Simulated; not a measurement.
# EuSe: parallel and opposed starts

Aim: find out whether EuSe carries moments, and which collinear order costs least.

Main program and level: unnamed code; PBE with U = 6 eV on Eu f; plane-wave spin-polarised DFT, collinear, PAW, self-consistent single point; PAW set soft_1.

## Step 1: Starting point

The structure is cubic, space group Fm-3m (No. 225). The conventional cell has a = 6.191 Å, b = 6.191 Å, c = 6.191 Å, α = 90.00°, β = 90.00°, γ = 90.00°. Nearest to Eu lie 6 Se at 3.10 Å. Nearest to Se lie 6 Eu at 3.10 Å. Farther neighbours and most contacts between anions are not listed.

## Step 2: Run 1 (ferro +)

A self-consistent run from these starting moments shows which magnetic state they lead to.

All moments start parallel, the simplest order.

input.yaml

```yaml
crystal:
  lattice:
    - [0.0, 3.0955, 3.0955]
    - [3.0955, 0.0, 3.0955]
    - [3.0955, 3.0955, 0.0]
  atoms:
    - { symbol: Eu, position: [0.0, 0.0, 0.0], spin: 7.0 }
    - { symbol: Se, position: [0.5, 0.5, 0.5] }
magnetization:
  spin_polarized: true
kpoints:
  mp_grid: { grid: [6, 6, 6] }
hamiltonian:
  xc: pbe
  hubbard:
    sites: [{ species: Eu, l: f, u_eff: 6.0 }]
    projectors: ortho-atomic
  pseudopotentials: { kind: paw, paw: { folder: soft_1 } }
scf:
  occupations: { method: fermi_dirac, width: 0.05 }
  lower_state_search: "off"
checkpoint:
  write: ground.run
  compress: false
  write_wavefunctions: false
  write_every: 100000
```

Launch:

```bash
$ dft run input.yaml --threads 4 --pin off --max-ram 8192MiB --backend cpu --events-out ev --progress --plain --runs-dir out
```

Numbers of over 12 decimals in the logs are rounded to 6 here.

Log:

```text
Engine: dft, aarch64-unknown-linux-gnu
Pseudopotentials: kind: paw
Pseudopotential: Eu, paw, valence charge 17, recommended cutoff 420 eV (normal), soft_1/Eu.paw
Pseudopotential: Se, paw, valence charge 16, recommended cutoff 420 eV (normal), soft_1/Se.paw
Functional definition: PBE
  parameter kappa = 0.804
  parameter beta = 0.066725
  exchange = pbe_x(kappa = kappa, mu = beta*pi^2/3)
  correlation = pbe_c(beta = beta)
Crystal: 2 atoms, lattice volume = 59.323 Å³
Basis set: ecut = 420 eV, 1211 PW (Γ)
Bands: 24, of which v1, the nominal top of the filled ones, is band 17 counted from 1 (16 counted from 0)
Symmetry: 48 space group operations
Space group: Fm-3m (ITA 225), of the structure as read, at distance tolerance 3.9e-5 Å
Magnetic group: BNS 225.116 (UNI 1618), of the structure as read, at distance tolerance 3.9e-5 Å
k-points: 16 of 216
Non-local potential: Eu, projectors of the file, l = 0: 3, l = 1: 2, l = 2: 2, l = 3: 3
Non-local potential: Se, projectors of the file, l = 0: 2, l = 1: 2, l = 2: 3, l = 3: 1
PAW form: soft (Blöchl's): semilocal exchange-correlation on the pseudo side does not see the compensation charge
PAW one-centre angular grid: Eu, 590 points (default); XC on 64 Gauss nodes
PAW one-centre angular grid: Se, 590 points (default); XC on 64 Gauss nodes
Initial density: superposition of atomic densities (chi_scale 0.1, normalization cell)
Starting moments: Σ|m| = 7 μB on 1 of 2 sites
Initial wavefunctions: pseudopotential atomic-orbital guess
Functional: x = pbe(κ = 0.804, μ = 0.219515), c = pbe(β = 0.066725)
SCF iter   1: F=—  HF=-14237.882657 eV  |F-HF|=—  |Δ(HF+E_count)|=         —  Δρ=2.41e-1 (↑2.41e-1 ↓1.77e-1)  dr2=2.62e0  dr2_m=2.36e1  M=7.000 μB ∫|m|=7.297 μB  β_m=1.00  ethr=3.10e-3  ⟨swp⟩=6.2  Hψ=3158  notcnv=0
preconditioner: auto → none  [insulator: Δε(μ)=1.200 eV  Ē_g=13.042 eV  σ=0.050 eV  W_gap=1.00  n_scr=14 (ndim 8)  ℏωp=22.1 eV  f_vac=0.000  D(μ)=0.00/eV (n_scr^D=0)  ε∞_Penn≈3.9]
SCF iter   2: F=—  HF=-14232.030386 eV  |F-HF|=—  |Δ(HF+E_count)|=    5.85e0  Δρ=3.22e-2 (↑3.22e-2 ↓1.74e-2)  dr2=2.96e-1  dr2_m=2.86e-1  M=7.000 μB ∫|m|=7.181 μB  β_m=1.00  ethr=3.10e-3  ⟨swp⟩=3.6  Hψ=1952  notcnv=0  defer=47
SCF iter   3: F=—  HF=-14234.227360 eV  |F-HF|=—  |Δ(HF+E_count)|=    2.20e0  Δρ=9.01e-3 (↑9.01e-3 ↓3.94e-3)  dr2=5.78e-2  dr2_m=7.39e-3  M=7.000 μB ∫|m|=7.156 μB  β_m=1.00  ethr=8.97e-4  ⟨swp⟩=3.6  Hψ=1648  notcnv=0  defer=47
SCF iter   4: F=—  HF=-14237.145411 eV  |F-HF|=—  |Δ(HF+E_count)|=    2.92e0  Δρ=4.31e-3 (↑2.95e-3 ↓4.31e-3)  dr2=8.79e-3  dr2_m=4.33e-3  M=7.000 μB ∫|m|=7.144 μB  β_m=0.30  ethr=1.75e-4  ⟨swp⟩=3.4  Hψ=1516  notcnv=0  defer=47
SCF iter   5: F=—  HF=-14238.525793 eV  |F-HF|=—  |Δ(HF+E_count)|=    1.38e0  Δρ=4.16e-3 (↑3.49e-3 ↓4.16e-3)  dr2=3.18e-4  dr2_m=7.83e-3  M=7.000 μB ∫|m|=7.137 μB  β_m=0.30  ethr=2.66e-5  ⟨swp⟩=3.5  Hψ=1532  notcnv=0  defer=45
Mixer restart at iter 5: flushing history
spin-set hold released at iteration 5 (site moments contracting): the magnetisation degrees of freedom join the quasi-Newton model from the next iteration; the mixer history was flushed
SCF iter   6: F=—  HF=-14239.132213 eV  |F-HF|=—  |Δ(HF+E_count)|=   6.06e-1  Δρ=4.44e-3 (↑2.41e-3 ↓4.44e-3)  dr2=1.47e-3  dr2_m=6.30e-3  M=7.000 μB ∫|m|=7.135 μB  β_m=0.65  ethr=9.63e-7  ⟨swp⟩=3.2  Hψ=1868  notcnv=0  defer=51
SCF iter   7: F=—  HF=-14239.841464 eV  |F-HF|=—  |Δ(HF+E_count)|=   7.09e-1  Δρ=6.85e-3 (↑6.85e-3 ↓1.06e-3)  dr2=2.53e-2  dr2_m=7.18e-3  M=7.000 μB ∫|m|=7.126 μB  β_m=0.50  ethr=9.63e-7  ⟨swp⟩=4.9  Hψ=2256  notcnv=0  defer=51
SCF iter   8: F=—  HF=-14239.829677 eV  |F-HF|=—  |Δ(HF+E_count)|=   1.18e-2  Δρ=1.62e-3 (↑1.62e-3 ↓1.29e-3)  dr2=1.23e-4  dr2_m=1.13e-3  M=7.000 μB ∫|m|=7.131 μB  β_m=0.71  ethr=9.63e-7  ⟨swp⟩=3.8  Hψ=2008  notcnv=0  defer=51
SCF iter   9: F=—  HF=-14239.831047 eV  |F-HF|=—  |Δ(HF+E_count)|=   1.37e-3  Δρ=5.69e-4 (↑5.69e-4 ↓3.62e-4)  dr2=5.35e-5  dr2_m=1.15e-4  M=7.000 μB ∫|m|=7.132 μB  β_m=0.86  ethr=3.71e-7  ⟨swp⟩=2.0  Hψ=1207  notcnv=0  defer=51
SCF iter  10: F=—  HF=-14239.831103 eV  |F-HF|=—  |Δ(HF+E_count)|=   5.61e-5  Δρ=1.05e-4 (↑1.05e-4 ↓7.79e-5)  dr2=2.99e-5  dr2_m=9.66e-7  M=7.000 μB ∫|m|=7.132 μB  β_m=0.66  ethr=1.62e-7  ⟨swp⟩=2.1  Hψ=1309  notcnv=0  defer=51
iter 11 met the thresholds in force, and the SCF goes on: an eigenvalue changes by 1.04 meV, over its tolerance of 0.50 meV (output.eigenvalues, Limitations)
SCF iter  11: F=-14239.831090 eV  HF=-14239.831090 eV  |F-HF|=5.27e-8  |Δ(HF+E_count)|=   1.27e-5  Δρ=2.19e-5 (↑8.80e-6 ↓2.19e-5)  dr2=8.01e-8  dr2_m=6.89e-8  M=7.000 μB ∫|m|=7.132 μB  β_m=0.77  ethr=3.03e-10  ⟨swp⟩=8.8  Hψ=4669  notcnv=0
SCF iter  12: F=-14239.831090 eV  HF=-14239.831090 eV  |F-HF|=1.38e-9  |Δ(HF+E_count)|=   8.14e-8  Δρ=2.52e-6 (↑1.21e-6 ↓2.52e-6)  dr2=4.01e-10  dr2_m=1.53e-9  M=7.000 μB ∫|m|=7.132 μB  ethr=2.43e-10  ⟨swp⟩=1.7  Hψ=2176  notcnv=0
SCF 1 converged in 12 iterations: F = -14239.831090 eV  dr2 = 4.01e-10
  greatest PAW one-centre occupation: 1.001 electrons in one spin orbital (limit 2), on the Eu atom at site 0 (counted from 0), in its partial waves of l = 0
SCF converged after 12 iterations
an eigenvalue changed by more than its tolerance at an iteration that met the thresholds in force, so the SCF went on 1 time: the last check found none over its tolerance
Magnetization: 7.0000 μB (20.0000 up, 13.0000 down)
Absolute magnetization: 7.1303 μB (∫|ρ↑−ρ↓|, with the PAW one-centre terms)
Spin contamination: 0.0095 ħ² per cell (⟨S²⟩ above its minimum at these occupations)
Per-site moments (μB) at R_I (Å): [(6.899526, 1.27689375), (-0.062849, 1.27689375)]
Free energy (F): -14239.831090 eV
Harris-Foulkes:  -14239.831090 eV  (|F-HF|=1.38e-9)
Internal energy: -14239.831080 eV  (E = F + TS)
E sigma→0 (E₀):  -14239.831085 eV
Entropy (-TS):   -0.000010 eV (-0.005 meV/atom)
Fermi energy:    9.436093 eV
--- Per-component energies (eV) ---
  E_band       = -393.164871
  E_kinetic    = 403.312448
  E_local      = -4788.005965  (includes V_loc(G=0)·N_el)
  E_nonlocal   = 328.522258
  E_hartree    = 2243.950467
  E_xc         = -232.055192
  E_vxc        = -261.999354  (∫ρ·V_xc dr)
  E_hubbard    = 0.136842  (on-site DFT+U / exact-exchange correction)
  E_vhub       = -20.653570  (the Hubbard potential's part of the band-sum identity)
  E_paw        = -8600.356971  (= ΣΔE_a)
  E_vpaw       = -542.241780  (= ΣTr[D̂ρ^β])
  E_aug_tail   = -0.000364  (compensation charges beyond the density's cutoff)
  E_ewald      = -3595.334603
  E_smearing   = -0.000010  (= −TS)
  E_closure    = -0.000000  (closes the sum)
  Σ components = -14239.831090   (vs F -14239.831090, Δ=0.00e0)
Occupation matrices written to <dir>
```

It took 2.9 s on 4 threads of Arm Neoverse N1, shared host; peak memory 0.33 GiB.

Reading the cycles: dr2 is the Hartree energy of the density residual (eV), the measure of convergence; HF is the Harris–Foulkes estimate of the energy, which meets the free energy F at convergence.

Site moment by atom:

```
atom  site moment (μB)
 Eu1              6.90
 Se2             -0.06
```

The run ends ferromagnetic, with moments up to 6.90 μB.

## Step 3: Start 2: antiferro q=(0,0,1/2) +−

Wavevectors q are in fractions of the reciprocal vectors of the first cell as typed.

Opposed moments come next; the k mesh has the same density, so that energies compare.

This order needs a doubled cell of 4 atoms.

input.yaml, the sections that differ from step 2:

```yaml
crystal:
  lattice:
    - [0.0, 3.0955, 3.0955]
    - [3.0955, 0.0, 3.0955]
    - [6.191, 6.191, 0.0]
  atoms:
    - { symbol: Eu, position: [0.0, 0.0, 0.0], spin: 7.0 }
    - { symbol: Eu, position: [0.0, 0.0, 0.5], spin: -7.0 }
    - { symbol: Se, position: [0.5, 0.5, 0.25] }
    - { symbol: Se, position: [0.5, 0.5, 0.75] }
kpoints:
  mp_grid: { grid: [6, 6, 3] }
output:
  write_density: true
  write_potential: true
  elf: true
  volumetric_format: npy
# magnetization, hamiltonian, scf, checkpoint: as in step 2
```

Log:

```text
[...]
Crystal: 4 atoms, lattice volume = 118.646 Å³
Basis set: ecut = 420 eV, 2381 PW (Γ)
Bands: 48, of which v1, the nominal top of the filled ones, is band 33 counted from 1 (32 counted from 0)
Symmetry: 12 space group operations
[...]
k-points: 16 of 108
[...]
Starting moments: Σ|m| = 14 μB on 2 of 4 sites
Starting magnetic order: antiferromagnet; a translation exchanges its spin sublattices: spin-degenerate at every k-point
[...]
SCF iter   1: F=—  HF=-28475.946795 eV  |F-HF|=—  |Δ(HF+E_count)|=         —  Δρ=2.11e-1 (↑2.11e-1 ↓2.11e-1)  dr2=5.29e0  dr2_m=4.73e1  M=0.000 μB ∫|m|=14.595 μB  β_m=1.00  ethr=3.10e-3  ⟨swp⟩=6.1  Hψ=2750  notcnv=0  defer=6
[...]
spin=Collinear: Resta preconditioning applied to the charge; magnetization (m = ρ↑ − ρ↓) channel mixes plain (no charge-response kernel on spin).
SCF iter   2: F=—  HF=-28464.520419 eV  |F-HF|=—  |Δ(HF+E_count)|=    1.14e1  Δρ=3.21e-2 (↑3.21e-2 ↓3.21e-2)  dr2=1.44e0  dr2_m=7.95e-1  M=0.000 μB ∫|m|=14.350 μB  β_m=1.00  ethr=3.10e-3  ⟨swp⟩=3.2  Hψ=1840  notcnv=0  defer=129
[...]
SCF iter  13: F=-28479.659994 eV  HF=-28479.659994 eV  |F-HF|=1.10e-8  |Δ(HF+E_count)|=   4.63e-8  Δρ=1.50e-6 (↑1.50e-6 ↓1.50e-6)  dr2=9.51e-9  dr2_m=9.11e-10  M=0.000 μB ∫|m|=14.214 μB  ethr=1.52e-10  ⟨swp⟩=18.6  Hψ=5029  notcnv=0
SCF 1 converged in 13 iterations: F = -28479.659994 eV  dr2 = 9.51e-9
[...]
SCF converged after 13 iterations
Magnetization: 0.0000 μB (33.0000 up, 33.0000 down)
Absolute magnetization: 14.2141 μB (∫|ρ↑−ρ↓|, with the PAW one-centre terms)
[...]
Per-site moments (μB) at R_I (Å): [(6.904521, 1.27689375), (-6.904521, 1.27689375), (-1.509634430371279e-17, 1.27689375), (-6.082626644450957e-18, 1.27689375)]
Free energy (F): -28479.659994 eV
[...]
Internal energy: -28479.659994 eV  (E = F + TS)
E sigma→0 (E₀):  -28479.659994 eV
Entropy (-TS):   -0.000000 eV (-0.000 meV/atom)
Fermi energy:    9.395137 eV
[...]
--- Band table (eV; the first three rows and the last of 32) ---
  k-point 0 ↑: bands = [... 29 lower, 8.0137, 8.7600, 8.7769, 8.7769, 11.1530, 11.8184, 11.8184, 11.8215, ... 11 higher]
  k-point 1 ↑: bands = [... 29 lower, 8.0137, 8.2840, 8.4755, 8.4755, 11.6794, 12.1998, 12.1998, 12.3123, ... 11 higher]
  k-point 2 ↑: bands = [... 29 lower, 8.0233, 8.2459, 8.4127, 8.4414, 11.7163, 12.0686, 12.2539, 12.5102, ... 11 higher]
  k-point 15 ↓: bands = [... 29 lower, 7.9735, 8.0068, 8.0348, 8.0433, 12.1380, 12.5922, 12.7228, 13.8646, ... 11 higher]
Occupation matrices written to <dir>
```

The job ended after 5.5 s (4 threads; peak memory 0.55 GiB).

Site moment by atom:

```
atom  site moment (μB)
 Eu1              6.90
 Eu2             -6.90
 Se3              0.00
 Se4              0.00
```

The run ends antiferromagnetic, with moments up to 6.90 μB, 0.547 meV an atom above the first run in free energy.

## Step 4: Start 3: antiferro q=(0,1/2,1/2) +−

The density is converged from the given moments; the state reached depends on that start.

This order needs a doubled cell of 4 atoms.

This run holds the same structure in another cell (b 4.378 → 8.755 Å, c 8.755 → 7.582 Å, α 60.0 → 30.0°, β 60.0 → 54.7°).

input.yaml, the sections that differ from step 3:

```yaml
crystal:
  lattice:
    - [0.0, 3.0955, 3.0955]
    - [6.191, 0.0, 6.191]
    - [6.191, 3.0955, 3.0955]
  atoms:
    - { symbol: Eu, position: [0.0, 0.0, 0.0], spin: 7.0 }
    - { symbol: Eu, position: [0.0, 0.5, 0.0], spin: -7.0 }
    - { symbol: Se, position: [0.5, 0.0, 0.5] }
    - { symbol: Se, position: [0.5, 0.5, 0.5] }
kpoints:
  mp_grid: { grid: [6, 3, 6] }
# magnetization, hamiltonian, scf, checkpoint: as in step 3
# output: removed
```

Log:

```text
[...]
Crystal: 4 atoms, lattice volume = 118.646 Å³
Basis set: ecut = 420 eV, 2373 PW (Γ)
Bands: 48, of which v1, the nominal top of the filled ones, is band 33 counted from 1 (32 counted from 0)
Symmetry: 16 space group operations
[...]
k-points: 20 of 108
[...]
Starting moments: Σ|m| = 14 μB on 2 of 4 sites
[...]
Per-site moments (μB) at R_I (Å): [(6.895641, 1.27689375), (-6.895641, 1.27689375), (0.022205, 1.27689375), (-0.022205, 1.27689375)]
Free energy (F): -28479.652913 eV
[...]
Internal energy: -28479.652913 eV  (E = F + TS)
E sigma→0 (E₀):  -28479.652913 eV
Entropy (-TS):   -0.000001 eV (-0.000 meV/atom)
Fermi energy:    9.422763 eV
[...]
Occupation matrices written to <dir>
[key lines of the parts left out:]
SCF converged after 14 iterations
Magnetization: 0.0000 μB (33.0000 up, 33.0000 down)
```

The job ended after 6.8 s (4 threads; peak memory 0.64 GiB).

Site moment by atom:

```
atom  site moment (μB)
 Eu1              6.90
 Eu2             -6.90
 Se3              0.02
 Se4             -0.02
```

The run ends antiferromagnetic, with moments up to 6.90 μB, 2.32 meV an atom above the first run in free energy.

## Step 5: Ranking

Lowest of the starts tried; no proof of the ground state. Ranking, by row:

```
               typed order        final state  order kept  energy over the lowest (meV an atom)  energy (meV a magnetic atom)  largest moment (μB)  net moment (μB a cell)  atoms
                   ferro +      ferromagnetic         yes                                     0                             0                  6.9                       7      2
  antiferro q=(0,0,1/2) +-  antiferromagnetic         yes                                 0.547                         1.093                6.905                       0      4
antiferro q=(0,1/2,1/2) +-  antiferromagnetic         yes                                 2.317                         4.634                6.896                       0      4
```

## Step 6: Do the couplings give these energies?

Couplings from a run on the lowest state (constrained moments), the nearest shells, then any above a tenth of the largest J:

```
 pair  distance (Å)  mean J (meV)  range within the shell (meV)
Eu–Eu          4.38         0.314                             0
Eu–Eu          6.19        -0.159                             0
Eu–Eu          7.58        3.8e-4                             0
Eu–Eu          8.76       0.00503                             0
Eu–Eu          9.79       -3.0e-4                             0
```

With E = −Σ J e·e over ordered pairs, summed pair by pair out to 10.72 Å, the orders cost (meV a magnetic atom):

```
               typed order  self-consistent  from the couplings
                   ferro +              0.0                 0.0
  antiferro q=(0,0,1/2) +-              1.1                 1.9
antiferro q=(0,1/2,1/2) +-              4.6                 5.0
```

## Step 7: Outcome

| Property | Result |
| --- | --- |
| lowest state found | ferromagnetic (typed ferro +) |
| largest site moment in that state | 6.90 μB |
| net moment a cell in that state | 7 μB |
| next state | antiferromagnetic, 1.09 meV a magnetic atom higher |

In words: Of the runs that finished, the ferromagnetic state from the start «ferro +» lies lowest, with moments up to 6.90 μB, 1.1 meV a magnetic atom below the next, an antiferromagnetic state. The two lowest states lie so close that the mesh, the functional or spin–orbit coupling could swap them. The moments on Eu change by no more than 1 % between the orders, so they keep their size. The couplings rank the orders as the self-consistent runs do; the largest miss is 0.764 meV, on an order at 1.09 meV.

What this leaves open: Only 3 distinct end states were reached, which is no proof of the ground state: further patterns and wavevectors are not in the ranking. The cell is a database entry; whether it is the phase that this substance takes at low temperature was not checked, so the results belong to this structure alone. The program's own search for lower states was off in the run that this rests on. The 4f shell is half filled, so it carries no orbital moment to first order.

[Logs and program files are shortened in this print: banners, set-up blocks, solver, clock and traceback lines can be left out without a mark of their own.]

[Logs are printed without paths, hosts, clocks, repeated set-up lines and the standing remarks that a program may print on its own settings, such as how far it seeks lower states.]

[Hosts, paths, dates, database ids (printed as entryN), source tags and the programs' standing remarks are cut or masked in the printed files.]

[Where a cell is said to come from a database of computed structures, the database is the Materials Project.]
